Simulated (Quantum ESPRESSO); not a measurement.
# Bands by layer and vacuum level of monolayer Sc2CCl2, part 6 of 9

How far below the vacuum do the levels of monolayer Sc2CCl2 lie, and where along the normal do they sit?

Quantum ESPRESSO 7.5; DFT, PBEsol, plane waves, ultrasoft GBRV pseudopotentials, scalar-relativistic.

So far. Step 2 (The crystal that the slab is cut from): At this level the gap is 0.82 eV on the k-mesh of the self-consistent run, which can miss the band edges.

**7. Bands by layer (continued)**

A(k,E), total over k along the path and E. Zero: valence-band maximum.

Values in eV⁻¹, 12 rows by 16 columns, each cell a mean:
```
1.73 1.41 1.40 2.35 3.31 3.45 3.97 3.68 3.09 3.24 3.19 2.18 1.38 1.81 2.39 2.01
1.66 1.71 1.23 1.03 1.42 2.26 2.49 2.39 1.94 1.15 0.33 0.19 0.16 0.17 0.39 1.37
0.15 0.29 0.81 1.08 1.03 0.74 0.58 0.66 0.96 0.82 0.29 0.15 0.13 0.35 0.79 0.18
0.09 0.10 0.12 0.15 0.17 0.21 0.27 0.24 0.20 0.36 0.84 0.93 0.92 0.72 0.14 0.09
0.44 0.36 0.36 0.67 1.10 1.69 1.81 1.79 1.36 1.05 1.02 1.07 1.11 0.69 0.41 0.44
1.53 1.81 2.13 2.14 1.81 1.25 1.10 1.13 1.57 1.82 1.60 1.18 1.06 1.42 1.67 1.52
1.07 0.90 0.63 0.49 0.97 1.83 2.70 2.30 1.37 0.87 0.77 1.05 1.10 1.03 0.99 1.08
0.88 0.95 1.81 2.01 2.55 2.12 1.29 1.67 2.48 1.99 1.81 2.00 2.12 2.12 1.26 0.89
3.40 3.22 2.90 3.26 2.06 1.20 1.03 1.09 1.53 2.86 2.73 1.83 1.68 1.76 2.74 3.37
1.55 1.65 1.08 0.35 0.42 0.78 0.87 0.84 0.60 0.34 0.97 1.74 1.70 1.74 1.78 1.58
0.12 0.12 0.10 0.08 0.07 0.07 0.07 0.07 0.07 0.07 0.09 0.17 0.28 0.24 0.16 0.12
0.05 0.05 0.04 0.04 0.03 0.03 0.03 0.03 0.03 0.03 0.04 0.05 0.06 0.05 0.05 0.05
```
Columns: k along the path (Å⁻¹) from 0 to 2.93; rows upwards: E (eV) from -7.32 to 4.23.

A(k,E), top over k along the path and E. Zero: valence-band maximum.

Ten even steps from '_' (0.01 eV⁻¹) to '@' (2.29 eV⁻¹), each cell a mean:
```
..::--::::--==++****##%%%%%%##**++++++++++==::::::--==--::..
::..________..::::..............::------..____________..::--
::--::..________..::::::::::::----::____________________..::
____..::::::::::::::--------::..________________________..__
__________........____________......________________________
____________________________________....__________..________
________________________________________..........__________
____________________________________________________________
__________________..............____________________________
______................................................______
____________..________......________..______________________
____________________..........______________________________
____________..::==++##@@@@@@%%**==--::..........____________
________..==++++++**++::::::==**++--==++++++++++++--..______
++++++##**--::====::............====::..::------==**%%**++++
++####++++##@@**----::::::::::----**%%**++==--------==**##++
@@**==++++++::::::::::......::::::::--++==::..__......--**@@
..::::::..____________........__________::========++++==::..
____________________________________________........________
____________________________________________________________
____________________________________________________________
____________________________________________________________
```
Columns: k along the path (Å⁻¹) from 0 to 2.93; rows upwards: E (eV) from -7.32 to 4.23.

A(k,E), middle over k along the path and E. Zero: valence-band maximum.

Ten even steps from '_' (0.01 eV⁻¹) to '@' (2.31 eV⁻¹), each cell a mean:
```
..----------++**####%%@@@@@@%%##****++****++------++**++--..
++::________..::--::::......::::::==++--......______..::==++
--==--....____....------------====::..__________________..--
__..::====------====++******++::..____________________....__
________..::::::::....______..::::..________________....____
__________________________________..::::..________::..______
______________________________________..::::::::::..________
__________________....::----......________......____________
......__....::--==**##**++**##**++======++++++++==..........
======**%%%%######**--::::::--**##++============**%%##++====
++****++++++++==::..............::==++==--..........--++**++
**++==--::..__________________________..--==============++**
______________________......__________________....__________
____________________________________________________________
____________________________________________________________
__________....______________________....____________________
____________________________________________________________
____________________________________________________________
____________________________________________________________
____________________________________________________________
____________________________________________________________
____________________________________________________________
```
Columns: k along the path (Å⁻¹) from 0 to 2.93; rows upwards: E (eV) from -7.32 to 4.23.

Peaks of A(k,E) at the labelled points: for each region the eleven nearest the zero at most, each over 6 % of that point's highest, and the highest may be left out; weight and spread sum the levels within three half widths or 0.3 eV, so near peaks share levels. Peaks of the spectral function, the first 40 of 65 rows:

```
point  weight on  E (eV)  A (1/eV)  weight near the peak  rms spread of levels (eV)
    K      total   -4.46     5.669                     4                      0.119
    K      total   -4.28     5.736                     4                      0.119
    K      total   -3.54     4.554                     2                          0
    K      total   -1.56     4.356                     2                          0
    K      total   -0.62     2.267                     1                          0
    K      total    3.04     2.845                     3                      0.172
    K      total     3.4     4.684                     3                      0.172
    K        top   -4.46     2.769                 1.951                      0.119
    K        top   -4.28     2.776                 1.951                      0.119
    K        top   -3.54     2.184                 0.964                          0
    K        top   -1.56      0.31                  0.13                          0
    K        top   -0.62      0.34                 0.149                          0
    K        top    3.04     0.884                 0.809                       0.18
    K        top     3.4     1.156                 0.809                       0.18
    K     middle   -1.56     3.735                  1.74                          0
    K     middle   -0.62     1.586                 0.701                          0
    K     middle    3.06     1.087                 1.382                      0.156
    K     middle     3.4      2.37                 1.382                      0.156
    Γ      total   -4.74     2.219                     1                          0
    Γ      total   -3.78     2.286                     1                          0
    Γ      total   -2.42     5.973                     4                      0.102
    Γ      total    -2.3     5.983                     4                      0.102
    Γ      total      -1     2.341                     1                          0
    Γ      total       0     4.367                     2                          0
    Γ      total    2.54     5.009                     3                       0.11
    Γ      total    4.04     9.893                     5                      0.045
    Γ        top   -4.74     0.938                 0.422                          0
    Γ        top   -3.78     1.049                 0.462                          0
    Γ        top    -2.3     2.847                 1.882                      0.102
    Γ        top      -1     0.601                 0.249                          0
    Γ        top       0     0.697                 0.309                          0
    Γ        top    2.54     1.314                 0.815                      0.113
    Γ        top    4.04     3.139                  1.59                      0.045
    Γ     middle   -4.74     0.343                 0.155                          0
    Γ     middle   -2.46     0.487                 0.235                      0.069
    Γ     middle   -0.98     1.139                 0.501                          0
    Γ     middle       0     2.972                 1.381                          0
    Γ     middle    2.52     2.383                  1.37                      0.104
    Γ     middle    4.04     3.615                 1.819                      0.044
    M      total    -5.2     2.927                     2                       0.11
```

States with weight above 0.08 nearest the zero at K of the zone, within the window kept, -5.2 to 4.3 eV (levels that the program groups as degenerate share a row):

```
E (eV)  weight, total  weight, top  weight, middle
 -4.49           2.00         0.98            0.03
 -4.26           2.00         0.97            0.07
 -3.55           2.00         0.96            0.07
 -1.56           2.00         0.13            1.74
 -0.62           1.00         0.15            0.70
  3.03           1.00         0.33            0.34
  3.40           2.00         0.48            1.05
```

States with weight above 0.08 nearest the zero at Γ of the zone, within the window kept, -5.2 to 4.3 eV (levels that the program groups as degenerate share a row):

```
E (eV)  weight, total  weight, top  weight, middle
 -3.78           1.00         0.46            0.08
 -2.47           2.00         0.90            0.20
 -2.27           2.00         0.98            0.03
 -0.99           1.00         0.25            0.50
  0.00           2.00         0.31            1.38
  2.52           2.00         0.51            0.99
  2.75           1.00         0.31            0.38
  4.00           2.00         0.61            0.78
  4.05           2.00         0.65            0.70
  4.13           1.00         0.33            0.34
```

States with weight above 0.08 nearest the zero at M of the zone, within the window kept, -5.2 to 4.3 eV (levels that the program groups as degenerate share a row):

```
E (eV)  weight, total  weight, top  weight, middle
 -5.02           1.00         0.49            0.02
 -3.78           1.00         0.44            0.11
 -3.60           1.00         0.48            0.04
 -2.93           1.00         0.48            0.04
 -2.86           1.00         0.49            0.01
 -1.89           1.00         0.13            0.74
 -0.76           1.00         0.17            0.67
 -0.30           1.00         0.07            0.86
  0.76           1.00         0.26            0.48
  3.88           1.00         0.32            0.35
```

Wall times in the study that this comes from, which may hold more runs than are used here (Quantum ESPRESSO's pw.x, PBEsol, Sc2CCl2, 5 atoms, cutoff 544.2 eV), all on 4 MPI ranks of Intel Xeon Platinum 8259CL at 2.50GHz (Skylake/Cascade Lake), shared host:

| run | k-mesh | wall time |
| --- | --- | --- |
| SCF | 12×12×1 | 39 s |
| bands at fixed density | – | 37 s |

Each time is that of one step. Some steps read the files of earlier runs, which need not all be listed here.

(Continued in part 7 of 9.)

[Logs are printed without paths, hosts, clocks, repeated set-up lines and the standing remarks that a program may print on its own settings, such as how far it seeks lower states.]

[Hosts, paths, dates, database ids (printed as entryN), source tags and the programs' standing remarks are cut or masked in the printed files.]

[Maps of the electrostatic potential energy from the unnamed code leave out the sawtooth potential of an applied field or a dipole correction, so their vacuum need not be flat; work functions include it.]
